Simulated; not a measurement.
## The self-interstitial N_i (6-fold void) in AlN (P6_3mc) at charge −1

How does the lattice of AlN (P6_3mc) respond to N_i (6-fold void) at charge −1, and which states lie at the filling edge? The model is a cell of 72 host atoms with 1 N put in.

Calculated with an electronic-structure code; plane-wave PAW DFT, r2SCAN and PBEsol; relaxation and single points of a defect supercell at fixed charge in a uniform background.

## 1. Starting point

The cell holds 73 atoms: 36 Al and 37 N. Its edges and angles: a = 9.320 Å, b = 9.320 Å, c = 9.956 Å, α = 90.0°, β = 90.0°, γ = 120.0°. It derives from AlN (space group P6_3mc). Nearest the centre at fractional (0.768, 0.717, 0.095): N73 at 0.00 Å, N71 at 1.82 Å, Al65 at 1.82 Å, Al62 at 1.82 Å, N60 at 1.82 Å, Al70 at 1.82 Å, N68 at 1.82 Å, N39 at 2.78 Å. The cell carries charge −1.

As a file:

```xyz
73
Lattice="9.3196 0.0000 0.0000 -4.6598 8.0710 0.0000 0.0000 0.0000 9.9565" Properties=species:S:1:pos:R:3 pbc="T T T"
Al    1.5533    0.8968    2.4852
Al    0.0000    1.7936    4.9743
N     1.5533    0.8968    4.3848
N     0.0000    1.7936    1.8957
Al    1.5533    0.8968    7.4634
Al    0.0000    1.7936    9.9525
N     1.5533    0.8968    9.3631
N     0.0000    1.7936    6.8739
Al    0.0000    3.5871    2.4852
Al   -1.5533    4.4839    4.9743
N     0.0000    3.5871    4.3848
N    -1.5533    4.4839    1.8957
Al    0.0000    3.5871    7.4634
Al   -1.5533    4.4839    9.9525
N     0.0000    3.5871    9.3631
N    -1.5533    4.4839    6.8739
Al   -1.5533    6.2774    2.4852
Al   -3.1065    7.1742    4.9743
N    -1.5533    6.2774    4.3848
N    -3.1065    7.1742    1.8957
Al   -1.5533    6.2774    7.4634
Al   -3.1065    7.1742    9.9525
N    -1.5533    6.2774    9.3631
N    -3.1065    7.1742    6.8739
Al    4.6598    0.8968    2.4852
Al    3.1065    1.7936    4.9743
N     4.6598    0.8968    4.3848
N     3.1065    1.7936    1.8957
Al    4.6598    0.8968    7.4634
Al    3.1065    1.7936    9.9525
N     4.6598    0.8968    9.3631
N     3.1065    1.7936    6.8739
Al    3.1065    3.5871    2.4852
Al    1.5533    4.4839    4.9743
N     3.1065    3.5871    4.3848
N     1.5533    4.4839    1.8957
Al    3.1065    3.5871    7.4634
Al    1.5533    4.4839    9.9525
N     3.1065    3.5871    9.3631
N     1.5533    4.4839    6.8739
Al    1.5533    6.2774    2.4852
Al    0.0000    7.1742    4.9743
N     1.5533    6.2774    4.3848
N     0.0000    7.1742    1.8957
Al    1.5533    6.2774    7.4634
Al    0.0000    7.1742    9.9525
N     1.5533    6.2774    9.3631
N     0.0000    7.1742    6.8739
Al    7.7663    0.8968    2.4852
Al    6.2130    1.7936    4.9743
N     7.7663    0.8968    4.3848
N     6.2130    1.7936    1.8957
Al    7.7663    0.8968    7.4634
Al    6.2130    1.7936    9.9525
N     7.7663    0.8968    9.3631
N     6.2130    1.7936    6.8739
Al    6.2130    3.5871    2.4852
Al    4.6598    4.4839    4.9743
N     6.2130    3.5871    4.3848
N     4.6598    4.4839    1.8957
Al    6.2130    3.5871    7.4634
Al    4.6598    4.4839    9.9525
N     6.2130    3.5871    9.3631
N     4.6598    4.4839    6.8739
Al    4.6598    6.2774    2.4852
Al    3.1065    7.1742    4.9743
N     4.6598    6.2774    4.3848
N     3.1065    7.1742    1.8957
Al    4.6598    6.2774    7.4634
Al    3.1065    7.1742    9.9525
N     4.6598    6.2774    9.3631
N     3.1065    7.1742    6.8739
N     3.8169    5.7908    0.9459
```

The host's dielectric constants go in as inputs: (4.49, 4.49, 4.72) for the electrons alone, (8.15, 8.15, 9.65) with the ions, computed on the host (DFPT, PBEsol, on the r2SCAN cell), and a cell off the functional's own equilibrium shifts the ionic part.

The cell's shortest repeat is 9.3 Å.

## 2. Geometry, r2SCAN

Random displacements of about 0.05 Å break the site symmetry at the start, so that the relaxation can reach a distorted minimum if there is one. Forces are taken at one point at (¼, ¼, ¼). The cell holds 1 electron more than the neutral one, with a uniform background that keeps it neutral on the whole.

qm1.relax/input.yaml

```yaml
crystal:
  lattice:
    - [3.10652185, 3.0e-08, 0.0]
    - [-1.55326095, 2.69032682, 0.0]
    - [0.0, 0.0, 4.97823886]
  atoms:
    - { symbol: Al, position: [0.66666667, 0.33333333, 0.49920333] }
    - { symbol: Al, position: [0.33333333, 0.66666667, 0.99920333] }
    - { symbol: "N", position: [0.66666667, 0.33333333, 0.88079667] }
    - { symbol: "N", position: [0.33333333, 0.66666667, 0.38079667] }
  supercell: [3, 3, 2]
  defects:
    - { interstitial: { symbol: "N", position: [0.768304, 0.717485, 0.095] } }
total_charge: -1
basis:
  ecutwfc: 500
  xc_grid: 2
hamiltonian:
  xc: r2scan
  pseudopotentials: { kind: paw, paw: { folder: soft_1 } }
kpoints:
  mp_grid: { grid: [1, 1, 1], shift: [0.25, 0.25, 0.25] }
scf:
  occupations: { method: fixed }
  max_iter: 80
output:
  forces: true
  charged_corrections: { epsilon: [4.49, 4.49, 4.72], static_epsilon: [8.15, 8.15, 9.65] }
relax:
  f_tol: 0.02
  max_steps: 80
  random_displacement: { amplitude: 0.05, seed: 4080 }
checkpoint:
  write: "../qm1.relax.run"
  compress: false
  write_wavefunctions: true
  write_every: 100000
```

Command:

```bash
$ dft run input.yaml --threads 4 --pin off --max-ram 15073MiB --backend cpu --events-out ev --progress --plain --runs-dir out
```

Numbers of over 12 decimals in the logs are rounded to 6 here.

Output:

```text
[... repeated set-up lines and file paths are left out, and long positions are rounded to six places ...]
Engine: dft, aarch64-unknown-linux-gnu
Pseudopotentials: kind: paw
Pseudopotential: Al, paw, valence charge 3, recommended cutoff 500 eV (meta_gga), soft_1/Al.paw
Pseudopotential: N, paw, valence charge 5, recommended cutoff 500 eV (meta_gga), soft_1/N.paw
Functional definition: r2SCAN
  parameter k0 = 0.174
  parameter k1 = 0.065
  parameter a1 = 4.9479
  exchange = r2scan_x(k0 = k0, k1 = k1, a1 = a1)
  correlation = r2scan_c
Crystal: 73 atoms, lattice volume = 748.907 Å³
Basis set: ecut = 500 eV, 18913 PW (Γ), exchange–correlation on 144×144×150 points (8 copies of the dense FFT grid, shifted against one another)
Bands: 220, of which v1, the nominal top of the filled ones, is band 147 counted from 1 (146 counted from 0)
Symmetry: 1 space group operations
k-points: 1
Non-local potential: Al, projectors of the file, l = 0: 2, l = 1: 2, l = 2: 1
Non-local potential: N, projectors of the file, l = 0: 2, l = 1: 2, l = 2: 1
PAW form: soft (Blöchl's): semilocal exchange-correlation on the pseudo side does not see the compensation charge
PAW frozen core: Al, regenerated for the run's functional (the file was generated under x = pbe(κ = 0.804, μ = 0.219515), c = pbe(β = 0.066725))
PAW frozen core: N, regenerated for the run's functional (the file was generated under x = pbe(κ = 0.804, μ = 0.219515), c = pbe(β = 0.066725))
PAW one-centre angular grid: Al, 302 points (default); XC on 160 Gauss nodes
PAW one-centre angular grid: N, 302 points (default); XC on 160 Gauss nodes
Initial density: superposition of atomic densities (chi_scale 0.1, normalization cell, long waves kept (reshape's long-wave potential 0.18 eV rms))
Initial wavefunctions: pseudopotential atomic-orbital guess
Functional: x = r2scan, c = r2scan; τ floored in thin density (d = 2e-4 eV/Å³)
SCF iter   1: F=—  HF=-33822.836745 eV  |F-HF|=—  |Δ(HF+E_count)|=         —  Δρ=1.34e-1  dr2=1.62e2  dr2_τ=1.96e1  ethr=3.10e-3  ⟨swp⟩=6.0  Hψ=752  notcnv=0  defer=70
preconditioner: auto → Resta (q_TF=auto, 2.335 Å⁻¹)  ε∞=3.3  [insulator: Δε(μ)=1.212 eV  Ē_g=15.233 eV  n_scr=156 (ndim 8)  ℏωp=23.3 eV  f_vac=0.000  ε∞_Penn≈3.3]
SCF iter   2: F=—  HF=-33784.277399 eV  |F-HF|=—  |Δ(HF+E_count)|=    3.86e1  Δρ=4.74e-2  dr2=1.14e1  dr2_τ=3.57e0  ethr=3.10e-3  ⟨swp⟩=4.0  Hψ=477  notcnv=0  defer=69
SCF iter   3: F=—  HF=-33787.968253 eV  |F-HF|=—  |Δ(HF+E_count)|=    3.69e0  Δρ=2.41e-2  dr2=2.84e0  dr2_τ=1.62e-1  ethr=3.10e-3  ⟨swp⟩=3.0  Hψ=292  notcnv=0  defer=69
SCF iter   4: F=—  HF=-33788.317316 eV  |F-HF|=—  |Δ(HF+E_count)|=   3.49e-1  Δρ=6.68e-3  dr2=3.92e-1  dr2_τ=5.05e-2  ethr=9.66e-4  ⟨swp⟩=2.0  Hψ=268  notcnv=0  defer=70
SCF iter   5: F=—  HF=-33788.247430 eV  |F-HF|=—  |Δ(HF+E_count)|=   6.99e-2  Δρ=1.61e-3  dr2=1.40e-2  dr2_τ=1.84e-3  ethr=1.33e-4  ⟨swp⟩=3.0  Hψ=378  notcnv=0  defer=71
SCF iter   6: F=—  HF=-33788.247896 eV  |F-HF|=—  |Δ(HF+E_count)|=   4.66e-4  Δρ=4.94e-4  dr2=1.84e-3  dr2_τ=2.35e-4  ethr=4.77e-6  ⟨swp⟩=2.0  Hψ=300  notcnv=0  defer=71
SCF iter   7: F=—  HF=-33788.247394 eV  |F-HF|=—  |Δ(HF+E_count)|=   5.02e-4  Δρ=1.81e-4  dr2=2.77e-4  dr2_τ=2.00e-5  ethr=6.26e-7  ⟨swp⟩=2.0  Hψ=299  notcnv=0  defer=71
SCF iter   8: F=—  HF=-33788.247383 eV  |F-HF|=—  |Δ(HF+E_count)|=   1.08e-5  Δρ=4.60e-5  dr2=1.41e-5  dr2_τ=1.87e-6  ethr=9.42e-8  ⟨swp⟩=2.0  Hψ=296  notcnv=0  defer=71
SCF iter   9: F=-33788.247380 eV  HF=-33788.247382 eV  |F-HF|=2.08e-6  |Δ(HF+E_count)|=   6.43e-7  Δρ=2.08e-5  dr2=3.27e-6  dr2_τ=4.48e-7  ethr=3.40e-9  ⟨swp⟩=4.0  Hψ=521  notcnv=0
SCF 1 converged in 9 iterations: F = -33788.247380 eV  dr2 = 3.27e-6
  greatest PAW one-centre occupation: 0.877 electrons in one spin orbital (limit 2), on the N atom at site 72 (counted from 0), in its partial waves of l = 0
relax step   1: F+E_penalty+E_count = -33788.24738013 eV  Δ(F+E_penalty+E_count) = +0.000e0 eV  max|allowed force component| = 1.006e1 eV/Å  Δτ_max = 0.0000 Å  (9 SCF iters, dr2 threshold 1.00e-5 eV, accepted)
[... the SCF cycles and remarks between the steps are left out from here to the last step ...]
relax step   2: F+E_penalty+E_count = -33793.44040639 eV  Δ(F+E_penalty+E_count) = -5.193e0 eV  max|allowed force component| = 5.997e0 eV/Å  Δτ_max = 0.1679 Å  (6 SCF iters, dr2 threshold 1.00e-4 eV, accepted)
relax step   3: F+E_penalty+E_count = -33795.44081920 eV  Δ(F+E_penalty+E_count) = -2.000e0 eV  max|allowed force component| = 2.355e0 eV/Å  Δτ_max = 0.2000 Å  (6 SCF iters, dr2 threshold 1.00e-4 eV, accepted)
relax step   4: F+E_penalty+E_count = -33796.28148556 eV  Δ(F+E_penalty+E_count) = -8.407e-1 eV  max|allowed force component| = 1.426e0 eV/Å  Δτ_max = 0.1727 Å  (6 SCF iters, dr2 threshold 1.00e-4 eV, accepted)
relax step   5: F+E_penalty+E_count = -33796.85038455 eV  Δ(F+E_penalty+E_count) = -5.689e-1 eV  max|allowed force component| = 7.818e-1 eV/Å  Δτ_max = 0.2000 Å  (6 SCF iters, dr2 threshold 1.00e-4 eV, accepted)
relax step   6: F+E_penalty+E_count = -33797.14739687 eV  Δ(F+E_penalty+E_count) = -2.970e-1 eV  max|allowed force component| = 8.714e-1 eV/Å  Δτ_max = 0.2000 Å  (6 SCF iters, dr2 threshold 1.00e-4 eV, accepted)
relax step   7: F+E_penalty+E_count = -33797.37627243 eV  Δ(F+E_penalty+E_count) = -2.289e-1 eV  max|allowed force component| = 3.848e-1 eV/Å  Δτ_max = 0.2000 Å  (6 SCF iters, dr2 threshold 1.00e-4 eV, accepted)
relax step   8: F+E_penalty+E_count = -33797.39176245 eV  Δ(F+E_penalty+E_count) = -1.549e-2 eV  max|allowed force component| = 4.416e-1 eV/Å  Δτ_max = 0.1182 Å  (6 SCF iters, dr2 threshold 2.89e-5 eV, accepted)
relax step   9: F+E_penalty+E_count = -33797.41267686 eV  Δ(F+E_penalty+E_count) = -2.091e-2 eV  max|allowed force component| = 5.264e-2 eV/Å  Δτ_max = 0.0355 Å  (5 SCF iters, dr2 threshold 3.80e-5 eV, accepted)
relax step  10: F+E_penalty+E_count = -33797.41312147 eV  Δ(F+E_penalty+E_count) = -4.446e-4 eV  max|allowed force component| = 2.526e-2 eV/Å  Δτ_max = 0.0043 Å  (5 SCF iters, accepted)
SCF iter   1: F=—  HF=-33797.413678 eV  |F-HF|=—  |Δ(HF+E_count)|=         —  Δρ=1.40e-4  dr2=6.71e-5  dr2_τ=1.78e-4  ethr=1.64e-7  ⟨swp⟩=4.0  Hψ=428  notcnv=0  defer=71
SCF iter   2: F=—  HF=-33797.413170 eV  |F-HF|=—  |Δ(HF+E_count)|=   5.08e-4  Δρ=6.71e-5  dr2=1.46e-5  dr2_τ=1.66e-6  ethr=2.28e-8  ⟨swp⟩=2.0  Hψ=375  notcnv=0  defer=67
SCF iter   3: F=—  HF=-33797.413168 eV  |F-HF|=—  |Δ(HF+E_count)|=   1.26e-6  Δρ=1.79e-5  dr2=1.40e-6  dr2_τ=2.93e-7  ethr=4.96e-9  ⟨swp⟩=2.0  Hψ=300  notcnv=0  defer=67
SCF iter   4: F=-33797.413168 eV  HF=-33797.413168 eV  |F-HF|=2.15e-8  |Δ(HF+E_count)|=   4.36e-8  Δρ=4.54e-6  dr2=8.33e-8  dr2_τ=1.05e-8  ethr=3.40e-11  ⟨swp⟩=3.0  Hψ=782  notcnv=0
SCF 11 converged in 4 iterations: F = -33797.413168 eV  dr2 = 8.33e-8
relax step  11: F+E_penalty+E_count = -33797.41316824 eV  Δ(F+E_penalty+E_count) = -4.677e-5 eV  max|allowed force component| = 4.319e-3 eV/Å  Δτ_max = 0.0025 Å  (4 SCF iters, accepted)
NSCF: frozen V_eff on 1 k-points
the band table was solved once a step of the walk had ended and its energy, with any forces and stress, was formed, with the checks that follow a solve (1189 applications of the Hamiltonian). They found nothing against the state; [...]
iter 1 solved again at ethr=2.84e-11 eV; its pass at ethr=3.10e-3 eV (dr2=8.34e-8 eV) is discarded
SCF iter   1: F=—  HF=-33797.413168 eV  |F-HF|=—  |Δ(HF+E_count)|=         —  Δρ=4.54e-6  dr2=8.34e-8  dr2_τ=1.05e-8  ethr=2.84e-11  ⟨swp⟩=1.0  Hψ=610  notcnv=0
SCF iter   2: F=-33797.413168 eV  HF=-33797.413168 eV  |F-HF|=1.09e-8  |Δ(HF+E_count)|=   2.15e-8  Δρ=2.56e-6  dr2=2.76e-8  dr2_τ=1.33e-9  ethr=2.84e-11  ⟨swp⟩=4.0  Hψ=519  notcnv=0
SCF 12 converged in 2 iterations: F = -33797.413168 eV  dr2 = 2.76e-8
NSCF: frozen V_eff on 1 k-points
the band table was solved once a step of the walk had ended and its energy, with any forces and stress, was formed, with the checks that follow a solve (807 applications of the Hamiltonian). They found nothing against the state; [...]
SCF converged after 2 iterations
Free energy (F): -33797.413168 eV
Harris-Foulkes:  -33797.413168 eV  (|F-HF|=1.09e-8)
Internal energy: -33797.413168 eV  (E = F + TS)
E sigma→0 (E₀):  -33797.413168 eV
Fermi energy:    8.411414 eV
--- Per-component energies (eV) ---
  E_band       = 443.198879
  E_kinetic    = 5844.620543
  E_local      = -7846.028511  (includes V_loc(G=0)·N_el)
  E_nonlocal   = 1610.138849
  E_hartree    = 2931.145886
  E_xc         = -3541.479864
  E_vxc        = -4349.837505  (∫ρ·V_xc dr)
  E_paw        = -21912.379911  (= ΣΔE_a)
  E_vpaw       = -910.446800  (= ΣTr[D̂ρ^β])
  E_aug_tail   = 0.000385  (compensation charges beyond the density's cutoff)
  E_vtau       = 232.460223  (kinetic-family band-sum trace: ∫τ·v_τ [+ j·A + Jᵃ·Aᵃ] dr)
  E_ewald      = -10880.172755
  E_core_change = -3.257789  (= ΣΔE_core)
  E_smearing   = -0.000000  (= −TS)
  E_closure    = -0.000000  (closes the sum)
  E_deformation_potential = -17.387819  (in the stress; not in F)
  Σ components = -33797.413168   (vs F -33797.413168, Δ=0.00e0)
--- Forces (eV/Å), atoms counted from 1 ---
  atom   1  Al    -0.00024215     0.00019866     0.00116681
  atom   2  Al     0.00017627     0.00055819     0.00083412
  [... 30 atoms left out ...]
  atom  33  Al    -0.00004208     0.00049267     0.00115061
  [... 5 atoms left out ...]
  atom  39  N      0.00044756     0.00132131     0.00095626
  [... 7 atoms left out ...]
  atom  47  N      0.00009761    -0.00024132     0.00106229
  [... 12 atoms left out ...]
  atom  60  N     -0.00011174     0.00016430    -0.00011296
  [... 1 atom left out ...]
  atom  62  Al     0.00048742    -0.00217835     0.00150247
  [... 2 atoms left out ...]
  atom  65  Al     0.00157666    -0.00054627     0.00520835
  [... 2 atoms left out ...]
  atom  68  N      0.00234231    -0.00133013    -0.00043787
  [... 1 atom left out ...]
  atom  70  Al    -0.00008507     0.00030542    -0.00117168
  atom  71  N     -0.00144391     0.00057197     0.00000773
  [... 1 atom left out ...]
  atom  73  N     -0.00315215     0.00197206     0.00058444
  max |Σ_I F_I| component: 6.58e-2 eV/Å
--- Charged-cell corrections in eV (Makov–Payne, q = -1.000 e, ε = [8.150, 8.150, 9.650]) ---
  F (periodic)     = -33797.413168  (uncorrected; the corrections below are reported, never added to it)
  E_corr1          = +0.262777  (monopole, q²α_M/2ε̄L, of the cell on which ε is isotropic)
  F Makov-Payne    = -33797.150391  (F + E_corr1; no measured alignment; for a localised charge, not one spread in a band: unchecked)
  no potential alignment in this run, which stands beside a crystal: run the host's input off dft write-host-input, and read the two finished runs by dft place-levels (neither reads a slab, a wire or a sheet, whose cell leaves a vacuum)
--- Band table (eV) ---
  k-point 0: bands = ["-10.6200", "-8.6802", "-8.4287", "-8.2906", [... 212 left out ...] "17.9822", "18.1456", "18.4867", "18.5623"]
--- Relaxed structure (11 steps of the walk, 11 accepted, 0 SCFs on fresh bases) ---
  F+E_penalty+E_count = -33797.41316824 eV   max|allowed force component| = 4.319e-3 eV/Å
  atoms:
    - { symbol: Al, position: [0.222154, 0.110760, 0.251565] }
    - { symbol: Al, position: [0.111086, 0.222307, 0.503745] }
    [... 30 atoms left out ...]
    - { symbol: Al, position: [0.554238, 0.442845, 0.251588] }
    [... 5 atoms left out ...]
    - { symbol: N, position: [0.556966, 0.446206, 0.941377] }
    [... 7 atoms left out ...]
    - { symbol: N, position: [0.550915, 0.779874, 0.942017] }
    [... 12 atoms left out ...]
    - { symbol: N, position: [0.774125, 0.544625, 0.197429] }
    [... 1 atom left out ...]
    - { symbol: Al, position: [0.780103, 0.556732, 1.003829] }
    [... 2 atoms left out ...]
    - { symbol: Al, position: [0.885966, 0.779038, 0.228061] }
    [... 2 atoms left out ...]
    - { symbol: N, position: [0.767202, 0.897916, 0.208768] }
    [... 1 atom left out ...]
    - { symbol: Al, position: [0.759654, 0.905386, 1.018339] }
    - { symbol: N, position: [0.921189, 0.743849, 0.902454] }
    [... 1 atom left out ...]
    - { symbol: N, position: [0.867622, 0.797170, 0.026168] }
```

It took 2.3 min on 4 threads of Arm Neoverse V1, shared host; peak memory 1.6 GiB.

Step by step:

```
step  energy less that of the first step (eV)  largest force component (eV/Å)
   1                                   0.0000                         10.0553
   2                                  -5.1930                          5.9967
   3                                  -7.1934                          2.3551
   4                                  -8.0341                          1.4261
   5                                  -8.6030                          0.7818
   6                                  -8.9000                          0.8714
   7                                  -9.1289                          0.3848
   8                                  -9.1444                          0.4416
   9                                  -9.1653                          0.0526
  10                                  -9.1657                          0.0253
  11                                  -9.1658                          0.0043
```

The atoms that moved most (Å, from the sites as typed, ahead of the random displacement, the mean shift of all atoms taken out):

```
atom      dx      dy      dz  length
 N73   0.551   0.641  -0.690   1.091
 N71   0.456  -0.276  -0.383   0.656
Al70  -0.249   0.131   0.182   0.335
 N68  -0.144   0.070   0.178   0.240
Al65  -0.037   0.008  -0.219   0.222
Al69   0.030  -0.031  -0.209   0.214
 N64  -0.005  -0.059  -0.106   0.121
 N24   0.037   0.014  -0.106   0.113
```

The largest force component ends at 0.0043 eV/Å, within the tolerance of 0.02 eV/Å. The energy fell by 9.17 eV, counted from the randomly displaced start.

Neighbours of N73 at the end:

```
atom  distance (Å)
 N71         1.504
Al70         1.747
Al62         1.977
Al22         1.979
Al65         2.032
 N68         2.438
 N60         2.675
 N20         2.676
```

Among the atoms that came to bonding distance: N71–N73 1.50 Å (from 1.82).

(Continued in part 2 of 2.)

[Logs are printed without paths, hosts, clocks, repeated set-up lines and the standing remarks that a program may print on its own settings, such as how far it seeks lower states.]

[Hosts, paths, dates, database ids (printed as entryN), source tags and the programs' standing remarks are cut or masked in the printed files.]

[A defect's name tells the site on which it was built; relaxed atoms can leave that site.]

[For some hosts the program warned that the k-mesh of the response run may be too coarse for force constants and the static dielectric constant; such warnings are not shown here.]
